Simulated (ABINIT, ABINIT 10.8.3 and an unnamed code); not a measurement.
# Excitons of PbSe (Clausthalite) on ever denser meshes

How far does the k mesh set the exciton binding of PbSe (Clausthalite)?

Calculated with ABINIT 10.8.3 and the unnamed code; PBE and many-body steps on it, plane waves.

Report form: the programs' logs are mostly left out.

## 1. The structure

The structure is cubic, space group Fm-3m (No. 225). The conventional cell has a = 6.121 Å, b = 6.121 Å, c = 6.121 Å, α = 90.00°, β = 90.00°, γ = 90.00°. Nearest to Pb lie 6 Se at 3.06 Å. Se has 6 Pb at 3.06 Å nearest. Farther neighbours and most contacts between anions are not listed.

The cell and positions come from the Crystallography Open Database and are kept as given unless a step says otherwise. Spin-orbit coupling is left out unless a step names it.

## 2. Empty states on the mesh, 4×4×4 mesh, 271 bands

This step: ABINIT 10.8.3; DFT, PBE, plane waves, norm-conserving pseudopotentials.

The sums over transitions need many empty states on a uniform mesh; this step solves for them.

run.abi

```
acell 3*1.0 Angstrom
rprim 
  -0.000000000000 3.060650000000 3.060650000000
  3.060650000000 0.000000000000 3.060650000000
  3.060650000000 3.060650000000 -0.000000000000
ntypat 2
znucl 82 34
natom 2
typat 1 2
xred 
  0.000000000000 0.000000000000 0.000000000000
  0.500000000000 0.500000000000 0.500000000000
pp_dirpath "pseudos"
pseudos "Pb.upf, Se.upf"
ecut 48
ngkpt 4 4 4
nshiftk 1
shiftk 0 0 0
kptopt 1
chksymbreak 0
iscf -2
irdden 1
istwfk *1
nband 271
nbdbuf 24
tolwfr 1e-09
nstep 60
prtvol 0
indata_prefix "in"
outdata_prefix "out"
tmpdata_prefix "tmp"
```

Run with:

```
> OMP_NUM_THREADS=1 mpirun -n 8 abinit run.abi > log
```

This step gave:

```yaml
gap: 0.2961 eV
k_of_the_valence_top: 0.5, 0, 0
k_of_the_conduction_bottom: 0.5, 0, 0
least_direct_gap: 0.2961 eV
k_points_computed: 8
lowest_point_of_the_top_converged_band_above_the_valence_top: 131.4805 eV
```

On this mesh the gap is 0.296 eV.

The density comes from a self-consistent run that is not shown.

## 3. Screening, 4×4×4 mesh, 247 bands, screening to 209.5 eV

The RPA dielectric matrix is built and inverted for each q.

This step: RPA screening on PBE, plane waves, norm-conserving pseudopotentials.

run.abi, as its differences from that of step 2:

```diff
@@ -20,10 +20,11 @@
 chksymbreak 0
-iscf -2
-irdden 1
 istwfk *1
-nband 271
-nbdbuf 24
-tolwfr 1e-09
-nstep 60
-prtvol 0
+occopt 1
+irdwfk 1
+optdriver 3
+nband 247
+ecuteps 7.7
+inclvkb 2
+awtr 1
+symchi 1
 indata_prefix "in"
```

This step gave:

```
ε∞ with local fields, on this mesh, along the program's q direction : 107.2
the same without local fields                                       : 117.0
plasma frequency                                                    : 33.26 eV
plane waves in the screening matrix                                 : 411
```

Local fields lower ε∞ by 8 %. The value itself is an artefact of the mesh, where one narrow direct gap carries too much weight.

## 4. Self-energy, 4×4×4 mesh, 247 bands, screening to 209.5 eV

The self-energy is evaluated for the states that the input lists, and the levels follow from it, in one-shot runs by the linearised quasiparticle equation.

This step: G0W0 on PBE, plane waves, norm-conserving pseudopotentials.

run.abi, as its differences from that of step 3:

```diff
@@ -23,8 +23,17 @@
 irdwfk 1
-optdriver 3
+optdriver 4
 nband 247
+gwcalctyp 0
+ecutsigx 48
+symsigma 1
+nkptgw 2
+kptgw 
+  0.5000000000 0.0000000000 0.0000000000
+  0.0000000000 0.0000000000 0.0000000000
+bdgw 
+  21 26
+  21 26
 ecuteps 7.7
-inclvkb 2
-awtr 1
-symchi 1
+irdscr 1
+ppmodel 1
 indata_prefix "in"
```

Numbers from this step:

```
G0W0 gap on the points computed              : 0.4030 eV
starting gap on the mesh                     : 0.2961 eV
k of the valence top                         : 0.5, 0, 0
k of the conduction bottom                   : 0.5, 0, 0
least direct G0W0 gap on the computed points : 0.4030 eV
```

The gap on the mesh goes from 0.30 eV to 0.40 eV, a correction of +0.11 eV.

The gap opens by 0.107 eV; the next steps shift the empty bands rigidly by 0.107 eV.

## 5. Excitons

Light makes an electron and a hole together. The Bethe-Salpeter equation adds their screened attraction and their exchange, in a window of bands around the gap.

This step: Bethe-Salpeter equation on PBE with a scissors shift, plane waves, norm-conserving pseudopotentials.

run.abi, as its differences from that of step 4:

```diff
@@ -23,17 +23,17 @@
 irdwfk 1
-optdriver 4
-nband 247
-gwcalctyp 0
-ecutsigx 48
-symsigma 1
-nkptgw 2
-kptgw 
-  0.5000000000 0.0000000000 0.0000000000
-  0.0000000000 0.0000000000 0.0000000000
-bdgw 
-  21 26
-  21 26
-ecuteps 7.7
+optdriver 99
+bs_calctype 1
+mbpt_sciss 0.107 eV
+bs_loband 21
+nband 27
+bs_exchange_term 1
+bs_coulomb_term 11
+bs_coupling 0
+bs_algorithm 1
+bs_freq_mesh 0 6 0.05 eV
+zcut 0.15 eV
+ecuteps 4
+ecutwfn 24
+inclvkb 2
 irdscr 1
-ppmodel 1
 indata_prefix "in"
```

This step gave:

| Property | Result |
| --- | --- |
| direct gap of the transition levels | 0.4030 eV |
| transitions in the window | 768 |
| first strong exciton (over a fiftieth of the strongest listed) | 0.3949 eV |
| lowest state | 0.3949 eV |
| binding of the lowest state below the direct gap | 0.008110 eV |
| Coulomb term of one mesh cell | 0.02472 eV |

The binding is 0.33 times the screened Coulomb term of one mesh cell (0.02 eV), so it is not shown settled.

The lowest state lies at 0.395 eV, 0.008 eV under the direct gap.

Lines within 3 meV are set at the lowest of them, and the highest group, which the list may cut short, is left out. Lines of the exciton spectrum (strongest = 100):

| position (eV) | lines merged | oscillator strength, relative |
| --- | --- | --- |
| 0.395 | 1 | 2.1 |
| 0.403 | 2 | 100 |
| 0.408 | 1 | 47 |
| 1.780 | 1 | 26 |
| 1.785 | 2 | 25 |
| 1.793 | 3 | 24 |
| 1.800 | 2 | 1.8 |
| 1.841 | 1 | 15 |
| 1.847 | 2 | 24 |

Mean over the three Cartesian directions of q; broadening 0.15 eV; transition window only. Limits: finite bands, cutoff and mesh; no spin-orbit coupling; exciton not shown settled in the k mesh. ε₂ against photon energy; read off at these points:

| photon energy (eV) | BSE | no electron-hole interaction | Kohn-Sham, no shift |
| --- | --- | --- | --- |
| 0.00 | 0 | 0 | 0 |
| 0.15 | 18.8 | 18.3 | 39.2 |
| 0.30 | 62.0 | 60.6 | 89.4 |
| 0.40 | 95.0 | 92.0 | 60.4 |
| 0.50 | 67.8 | 64.9 | 30.9 |
| 0.65 | 25.9 | 24.7 | 13.4 |
| 0.80 | 12.6 | 11.9 | 7.87 |
| 0.95 | 8.18 | 7.64 | 6.15 |
| 1.15 | 7.14 | 6.40 | 6.74 |
| 1.30 | 8.77 | 7.54 | 9.66 |
| 1.45 | 13.9 | 11.4 | 17.9 |
| 1.60 | 29.4 | 22.7 | 43.2 |
| 1.75 | 69.6 | 55.3 | 68.8 |
| 1.80 | 77.8 | 67.1 | 59.5 |
| 1.95 | 45.5 | 48.3 | 27.6 |
| 2.10 | 23.6 | 23.7 | 20.2 |
| 2.25 | 21.2 | 19.8 | 15.7 |
| 2.40 | 15.2 | 14.3 | 13.5 |
| 2.55 | 15.8 | 14.4 | 20.6 |
| 2.75 | 33.7 | 30.9 | 34.8 |
| 2.90 | 35.4 | 34.7 | 42.5 |
| 3.00 | 41.6 | 41.7 | 46.2 |
| 3.05 | 41.6 | 46.5 | 41.3 |
| 3.20 | 25.9 | 36.8 | 27.2 |
| 3.40 | 13.8 | 17.7 | 11.1 |
| 3.55 | 8.04 | 9.73 | 8.21 |
| 3.70 | 7.25 | 8.29 | 10.3 |
| 3.85 | 10.7 | 11.8 | 14.2 |
| 4.00 | 11.4 | 14.3 | 13.2 |
| 4.20 | 6.22 | 9.88 | 6.13 |
| 4.35 | 3.61 | 5.28 | 4.26 |
| 4.50 | 3.05 | 4.23 | 5.11 |
| 4.65 | 4.18 | 5.90 | 7.00 |
| 4.80 | 4.75 | 6.26 | 3.84 |
| 5.00 | 2.26 | 2.73 | 2.20 |
| 5.15 | 1.95 | 2.12 | 2.03 |
| 5.30 | 1.98 | 2.09 | 2.54 |
| 5.45 | 2.78 | 2.95 | 4.27 |
| 5.65 | 3.29 | 4.11 | 3.48 |
| 5.80 | 3.05 | 3.58 | 4.12 |
| 5.95 | 3.39 | 4.01 | 2.80 |

## 6. Triplet (no exchange term)

run.abi, as its differences from that of step 5:

```diff
@@ -27,4 +27,4 @@
 bs_loband 21
-nband 27
-bs_exchange_term 1
+nband 26
+bs_exchange_term 0
 bs_coulomb_term 11
@@ -32,3 +32,3 @@
 bs_algorithm 1
-bs_freq_mesh 0 6 0.05 eV
+bs_freq_mesh 0 4 0.05 eV
 zcut 0.15 eV
```

The lowest triplet lies at 0.374 eV; without spin-orbit coupling triplets are dark, so no spectrum is read.

## 7. Beyond Tamm-Dancoff

run.abi, as its differences from that of step 6:

```diff
@@ -28,5 +28,5 @@
 nband 26
-bs_exchange_term 0
+bs_exchange_term 1
 bs_coulomb_term 11
-bs_coupling 0
+bs_coupling 1
 bs_algorithm 1
```

Numbers from this step:

```
direct gap of the transition levels              : 0.4030 eV
transitions in the window                        : 576
lowest state                                     : 0.39 eV
binding of the lowest state below the direct gap : 0.01300 eV
Coulomb term of one mesh cell                    : 0.02472 eV
```

The binding is 0.53 times the screened Coulomb term of one mesh cell (0.02 eV), so it is not shown settled.

The lowest state lies at 0.390 eV, 0.013 eV under the direct gap.

## 8. Dielectric constant by perturbation theory

This step: unnamed code; DFT, PBE, linear response to an electric field, plane waves, PAW.

ε∞ sets how strongly the crystal screens. Perturbation theory gives it with local fields and without a sum over empty bands.

input.yaml

```yaml
crystal:
  lattice:
    - [0.0, 3.06065, 3.06065]
    - [3.06065, 0.0, 3.06065]
    - [3.06065, 3.06065, 0.0]
  atoms:
    - { symbol: Pb, position: [0.0, 0.0, 0.0] }
    - { symbol: Se, position: [0.5, 0.5, 0.5] }
kpoints:
  mp_grid: { grid: [6, 6, 6] }
hamiltonian:
  xc: pbe
scf:
  occupations: { method: fixed }
dielectric: {}
```

Run with:

```
> dft run input.yaml --threads 8 --pin off --max-ram 18432MiB --backend cpu --events-out ev --progress --plain --runs-dir out
```

Elapsed: 5.6 s, on 8 threads; peak memory 0.75 GiB; 34 s of CPU time.

The field response gives a mean ε∞ of 22.24, which the model screening below takes as its input.

## 9. Model screening

This step: ABINIT 10.8.3; Bethe-Salpeter equation on PBE with a scissors shift, plane waves, norm-conserving pseudopotentials.

run.abi, as its differences from that of step 7:

```diff
@@ -27,8 +27,8 @@
 bs_loband 21
-nband 26
+nband 27
 bs_exchange_term 1
-bs_coulomb_term 11
-bs_coupling 1
-bs_algorithm 1
-bs_freq_mesh 0 4 0.05 eV
+bs_coulomb_term 21
+bs_coupling 0
+bs_algorithm 2
+bs_freq_mesh 0 6 0.05 eV
 zcut 0.15 eV
@@ -37,3 +37,6 @@
 inclvkb 2
-irdscr 1
+mdf_epsinf 22.24
+irdden 1
+bs_haydock_niter 300
+bs_haydock_tol -0.02 0
 indata_prefix "in"
```

Run with:

```
> OMP_NUM_THREADS=1 mpirun -n 8 abinit run.abi > log
```

Hardware: 8 MPI ranks.

This step gave:

```yaml
direct_gap_of_the_transition_levels: 0.4030 eV
transitions_in_the_window: 768
coulomb_term_of_one_mesh_cell: 0.1192 eV
```

Mean over the three Cartesian directions of q; broadening 0.15 eV; transition window only. Limits: finite bands, cutoff and mesh; no spin-orbit coupling; exciton not shown settled in the k mesh. The ε₂ by photon energy; read off at these points:

| photon energy (eV) | BSE | no electron-hole interaction | Kohn-Sham, no shift |
| --- | --- | --- | --- |
| 0.00 | 0 | 0 | 0 |
| 0.20 | 54.1 | 28.2 | 59.6 |
| 0.30 | 90.6 | 60.6 | 89.4 |
| 0.40 | 68.8 | 92.0 | 60.4 |
| 0.60 | 19.4 | 33.6 | 17.1 |
| 0.80 | 8.65 | 11.9 | 7.87 |
| 1.00 | 6.50 | 6.99 | 6.02 |
| 1.20 | 7.93 | 6.57 | 7.39 |
| 1.40 | 15.3 | 9.66 | 14.1 |
| 1.60 | 47.0 | 22.7 | 43.2 |
| 1.70 | 72.9 | 41.5 | 68.0 |
| 1.75 | 72.4 | 55.3 | 68.8 |
| 1.80 | 61.3 | 67.1 | 59.5 |
| 1.85 | 47.3 | 69.5 | 46.4 |
| 2.00 | 24.0 | 36.7 | 23.1 |
| 2.20 | 20.8 | 20.3 | 17.9 |
| 2.40 | 14.4 | 14.3 | 13.5 |
| 2.60 | 26.2 | 16.5 | 25.9 |
| 2.80 | 33.7 | 34.7 | 34.7 |
| 2.95 | 43.2 | 36.8 | 46.8 |
| 3.00 | 40.8 | 41.7 | 46.2 |
| 3.20 | 22.9 | 36.8 | 27.2 |
| 3.40 | 10.3 | 17.7 | 11.1 |
| 3.60 | 7.53 | 8.73 | 8.31 |
| 3.80 | 12.5 | 10.1 | 13.5 |
| 4.00 | 11.3 | 14.3 | 13.2 |
| 4.20 | 5.13 | 9.88 | 6.13 |
| 4.40 | 3.39 | 4.63 | 4.23 |
| 4.60 | 5.21 | 5.02 | 6.91 |
| 4.80 | 3.68 | 6.26 | 3.84 |
| 5.00 | 2.08 | 2.73 | 2.20 |
| 5.20 | 2.01 | 2.06 | 2.09 |
| 5.40 | 3.37 | 2.50 | 3.67 |
| 5.60 | 3.20 | 4.43 | 3.63 |
| 5.80 | 3.76 | 3.58 | 4.12 |

## 10. Empty states on the mesh, 6×6×6 mesh, 37 bands

This step: DFT, PBE, plane waves, norm-conserving pseudopotentials.

run.abi

```
acell 3*1.0 Angstrom
rprim 
  -0.000000000000 3.060650000000 3.060650000000
  3.060650000000 0.000000000000 3.060650000000
  3.060650000000 3.060650000000 -0.000000000000
ntypat 2
znucl 82 34
natom 2
typat 1 2
xred 
  0.000000000000 0.000000000000 0.000000000000
  0.500000000000 0.500000000000 0.500000000000
pp_dirpath "pseudos"
pseudos "Pb.upf, Se.upf"
ecut 48
ngkpt 6 6 6
nshiftk 1
shiftk 0.11 0.21 0.31
kptopt 3
chksymbreak 0
iscf -2
irdden 1
istwfk *1
nband 37
nbdbuf 4
tolwfr 1e-09
nstep 60
prtvol 0
indata_prefix "in"
outdata_prefix "out"
tmpdata_prefix "tmp"
```

Numbers from this step:

```yaml
gap: 0.5758 eV
k_of_the_valence_top: -0.4817, -0.465, -0.4483
k_of_the_conduction_bottom: -0.4817, -0.465, -0.4483
least_direct_gap: 0.5758 eV
k_points_computed: 216
lowest_point_of_the_top_converged_band_above_the_valence_top: 9.384 eV
```

On this mesh the gap is 0.576 eV.

## 11. Denser, shifted k mesh (6×6×6)

This step: Bethe-Salpeter equation on PBE with a scissors shift, plane waves, norm-conserving pseudopotentials.

run.abi, as its differences from that of step 10:

```diff
@@ -20,10 +20,23 @@
 chksymbreak 0
-iscf -2
+istwfk *1
+occopt 1
+irdwfk 1
+optdriver 99
+bs_calctype 1
+mbpt_sciss 0.107 eV
+bs_loband 21
+nband 27
+bs_exchange_term 1
+bs_coulomb_term 21
+bs_coupling 0
+bs_algorithm 2
+bs_freq_mesh 0 7 0.05 eV
+zcut 0.15 eV
+ecuteps 3
+ecutwfn 24
+inclvkb 2
+mdf_epsinf 22.24
 irdden 1
-istwfk *1
-nband 37
-nbdbuf 4
-tolwfr 1e-09
-nstep 60
-prtvol 0
+bs_haydock_niter 300
+bs_haydock_tol -0.02 0
 indata_prefix "in"
```

Numbers from this step:

| Item | Value |
| --- | --- |
| direct gap of the transition levels | 0.6827 eV |
| transitions in the window | 2592 |
| Coulomb term of one mesh cell | 0.07949 eV |

[end of part 1 of 2]

[Paths, hosts, dates, memory and timing lines, banners, echoed tables and standing remarks are left out of the program output.]

[Logs are printed without paths, hosts, clocks, repeated set-up lines and the standing remarks that a program may print on its own settings, such as how far it seeks lower states.]

[Runs of the session that timed out or met a known fault of the program may be left out.]

[Hosts, paths, dates, database ids (printed as entryN), source tags and the programs' standing remarks are cut or masked in the printed files.]

[G0W0 gaps are taken among the corrected bands and points alone; a level outside them can change the order at an edge.]

[Where the unnamed code stands beside ABINIT at settings called matched, ABINIT's density can come from a denser mesh and the files from another edition; pairs whose starting gaps differed by over 0.03 eV were left out, so agreement reads better than it is.]
